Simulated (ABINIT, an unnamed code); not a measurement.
# Tellurium (P3_121): zone-centre phonons

Aim: the zone-centre modes of Tellurium (P3_121).

Main program and level: ABINIT 10.8.3; DFT LDA, scalar-relativistic, plane waves, HGH norm-conserving pseudopotentials.

Report form: the programs' logs are mostly left out.

The database entry behind the starting cell differs from later determinations by our own check (inner coordinate of an old entry), so it need not match the best structure at ambient conditions.

### Step 1. Set-up

The structure is trigonal, space group P3_121 (No. 152). The conventional cell has a = 4.273 Å, b = 4.273 Å, c = 5.929 Å, α = 90.00°, β = 90.00°, γ = 120.00°. Te has 2 Te at 2.90 Å nearest.

### Step 2. Relaxing the cell and atoms

The harmonic expansion needs vanishing forces, and a free crystal bears no stress, so cell and atoms are brought to rest. Stress is more sensitive to the basis than forces are: the last 3 Ha under the cutoff are smoothed with ecutsm, and the cutoff is raised above that of the later runs.

The starting cell comes from a relaxation made beforehand in the unnamed code (LDA, PseudoDojo NC).

File relax.abi:

```
# relaxation
ionmov 2
optcell 2
dilatmx 1.08
ntime 40
tolmxf 1.0d-05
tolvrs 1.0d-14
prtwf 0
prtden 0
chksymtnons 0

# basis, mesh and filling
ecut 26.0
ecutsm 3.0
ixc 7
ngkpt 9 9 6
nshiftk 1
shiftk 0.0 0.0 0.0
istwfk *1
occopt 7
tsmear 0.01
nband 15
nstep 100
diemac 1000000.0
prtebands 0
prtgsr 0
useylm 1

# cell and atoms
acell 3*1.0 Angstrom
rprim 
    4.273184352 0.0 0.0
    -2.136592176 3.700686204 0.0
    0.0 0.0 5.928531933
ntypat 1
znucl 52
natom 3
typat 1 1 1
xred 
    0.2867475254 0.0 1/3
    0.0 0.2867475254 2/3
    0.7132524746 0.7132524746 0.0
pp_dirpath "./pseudo"
pseudos "Te.hgh"
```

Started as:

```sh
> OMP_NUM_THREADS=1 mpirun -n 4 abinit relax.abi > relax.log
```

It took 6.1 min on 4 MPI ranks of Arm Neoverse V1, shared host; 24 min of CPU time.

Step by step:

| step | energy less that of the first step (eV) | largest force (eV/Å) | volume (Å³) |
| --- | --- | --- | --- |
| 1 | 0.0000 | 0.0500 | 93.75 |
| 2 | -0.0004 | 0.0429 | 93.88 |
| 3 | -0.0013 | 0.0123 | 94.46 |
| 4 | -0.0013 | 0.0111 | 94.47 |
| 5 | -0.0016 | 0.0017 | 94.57 |
| 6 | -0.0016 | 0.0029 | 94.52 |
| 7 | -0.0017 | 0.0011 | 94.46 |
| 8 | -0.0017 | 0.0004 | 94.45 |

| conventional cell, symmetrised | before | after | change |
| --- | --- | --- | --- |
| a (Å) | 4.273 | 4.295 | +0.5 % |
| b (Å) | 4.273 | 4.295 | +0.5 % |
| c (Å) | 5.929 | 5.911 | -0.3 % |
| volume (Å³/atom) | 31.25 | 31.48 | +0.7 % |

The relaxed structure:

```cif
data_structure
_symmetry_space_group_name_H-M 'P 1'
_symmetry_Int_Tables_number 1
_cell_length_a 4.2954
_cell_length_b 4.2954
_cell_length_c 5.9107
_cell_angle_alpha 90.000
_cell_angle_beta 90.000
_cell_angle_gamma 120.000
_cell_volume 94.45
loop_
_atom_site_label
_atom_site_type_symbol
_atom_site_fract_x
_atom_site_fract_y
_atom_site_fract_z
_atom_site_occupancy
Te1 Te 0.28862 0.00000 0.33333 1
Te2 Te 0.00000 0.28862 0.66667 1
Te3 Te 0.71138 0.71138 0.00000 1
```

This step gave:

```
volume per atom   : 31.48 Å³
pressure          : -3.71e-4 GPa
gap on the k-mesh : 0.02476 eV
```

The volume changes by +0.7 % from the cell with which this run began.

### Step 3. Ground state

The response is built on these wavefunctions, so the potential is converged far more tightly than an energy would need. Occupations are smeared.

File gs.abi:

```
# ground state
tolvrs 1.0d-16
prtden 1
prtwf 1

# basis, mesh and filling
ecut 20.0
ixc 7
ngkpt 10 10 6
nshiftk 1
shiftk 0.0 0.0 0.0
istwfk *1
occopt 7
tsmear 0.01
nband 15
nstep 100
diemac 1000000.0
prtebands 0
prtgsr 0
useylm 1

# cell and atoms
acell 3*1.0 Angstrom
rprim 
    4.295422906 0.0 0.0
    -2.147711453 3.719945356 0.0
    0.0 0.0 5.910723527
ntypat 1
znucl 52
natom 3
typat 1 1 1
xred 
    0.2886213800 0.0 1/3
    0.0 0.2886213800 2/3
    0.7113786200 0.7113786200 0.0
pp_dirpath "./pseudo"
pseudos "Te.hgh"
```

Started as:

```sh
> OMP_NUM_THREADS=1 mpirun -n 4 abinit gs.abi > gs.log
```

It took 25 s on 4 MPI ranks.

This step gave:

```
pressure          : -0.1881 GPa
gap on the k-mesh : 0.2517 eV
```

The cell stands at -0.19 GPa: the relaxation ran with a smoothed and higher cutoff and on another k mesh.

### Step 4. Linear response at Γ

At q = 0 one unit cell holds all displacements. The response is solved for single atoms along the cell's directions, and symmetry skips those that follow from others. The crystal is treated as a metal, which screens a static field, so no field response is asked.

File dfpt_gamma.abi:

```

# common to the responses
getwfk_filepath "gso_WFK"
kptopt 2
nqpt 1
qpt 0.0 0.0 0.0
asr 0
chneut 0

# displacements
rfphon 1
rfatpol 1 3
rfdir 1 1 1
tolvrs 1.0d-10
prtwf 0

# basis, mesh and filling
ecut 20.0
ixc 7
ngkpt 10 10 6
nshiftk 1
shiftk 0.0 0.0 0.0
istwfk *1
occopt 7
tsmear 0.01
nband 15
nstep 100
diemac 1000000.0
prtebands 0
prtgsr 0
useylm 1

# cell and atoms
acell 3*1.0 Angstrom
rprim 
    4.295422906 0.0 0.0
    -2.147711453 3.719945356 0.0
    0.0 0.0 5.910723527
ntypat 1
znucl 52
natom 3
typat 1 1 1
xred 
    0.2886213800 0.0 1/3
    0.0 0.2886213800 2/3
    0.7113786200 0.7113786200 0.0
pp_dirpath "./pseudo"
pseudos "Te.hgh"
```

Started as:

```sh
> OMP_NUM_THREADS=1 mpirun -n 4 abinit dfpt_gamma.abi > dfpt_gamma.log
```

It took 4.9 min on 4 MPI ranks.

Read from the output:

```yaml
largest_acoustic_frequency_at_the_zone_centre_before_the_sum_rule: -0.74 cm⁻¹
highest_optical_zone_centre_mode_no_lo_to_term: 121.4 cm⁻¹
lowest_optical_zone_centre_mode: 77.69 cm⁻¹
```

The acoustic modes at Γ come out as far as 0.7 cm⁻¹ from zero, where they should vanish, a small numerical error.

### Step 5. Modes with the sum rule

anaddb reads the merged derivatives and imposes the acoustic sum rule.

File anaddb.abi:

```
ddb_filepath "gamma_DDB"
output_file "anaddb.abo"
outdata_prefix "anaddb"
asr 1
chneut 1
enunit 2
eivec 1
nph1l 1
qph1l 0.0 0.0 0.0 1.0
```

File mrgddb.in:

```
gamma_DDB
merged
2
dfpt_gammao_DDB
gso_DDB
```

Started as:

```sh
> mrgddb < mrgddb.in > mrgddb.log
> OMP_NUM_THREADS=1 anaddb anaddb.abi > anaddb.log
```

The job ended after 0.51 s (1 thread).

No LO-TO term; unit eigenvectors of the mass-weighted matrix, from anaddb's displacements. Modes at Γ:

| mode | frequency (cm⁻¹) |
| --- | --- |
| 1 | 0.0 |
| 2 | 0.0 |
| 3 | 0.0 |
| 4 | 77.7 |
| 5 | 77.7 |
| 6 | 89.1 |
| 7 | 90.0 |
| 8 | 121.4 |
| 9 | 121.4 |

Displacements in mode 5 (77.7 cm⁻¹), the largest set to 1:
```
Te1  0.05  1.00 -0.18
Te2  0.84 -0.54  0.08
Te3 -0.89 -0.46  0.10
```

Displacements in mode 9 (121.4 cm⁻¹), the largest set to 1:
```
Te1  0.05 -0.09 -1.00
Te2 -0.10  0.00  0.95
Te3  0.05  0.09  0.05
```

The rule moves no optical mode by more than 0.1 cm⁻¹.

### Step 6. What came out

| Property | Result |
| --- | --- |
| space group after relaxation | P3_121 |
| volume per atom | 31.5 Å³ |
| gap on the k-mesh | 0.252 eV |
| highest optical zone-centre mode (no LO-TO term) | 121.4 cm⁻¹ |
| lowest optical zone-centre mode | 77.7 cm⁻¹ |
| imaginary optical modes at the zone centre (no q mesh in this session) | none |

At the LDA level the optical modes of Tellurium (P3_121) at the zone centre run from 78 to 121 cm⁻¹. A gap of 0.25 eV stands on the final mesh although smearing was kept, so ε∞, Born charges and the LO-TO term are missing. These are harmonic frequencies at zero temperature: anharmonic shifts and linewidths and thermal expansion are left out. Spin-orbit coupling is left out, which can matter for the heavy elements here. In a metal the frequencies hang on the k mesh and the smearing, most of all near Kohn anomalies.

[Host names and launcher messages were left out of these logs when they were recorded.]

[Logs are printed without paths, hosts, clocks, repeated set-up lines and the standing remarks that a program may print on its own settings, such as how far it seeks lower states.]

[Hosts, paths, dates, database ids (printed as entryN), source tags and the programs' standing remarks are cut or masked in the printed files.]
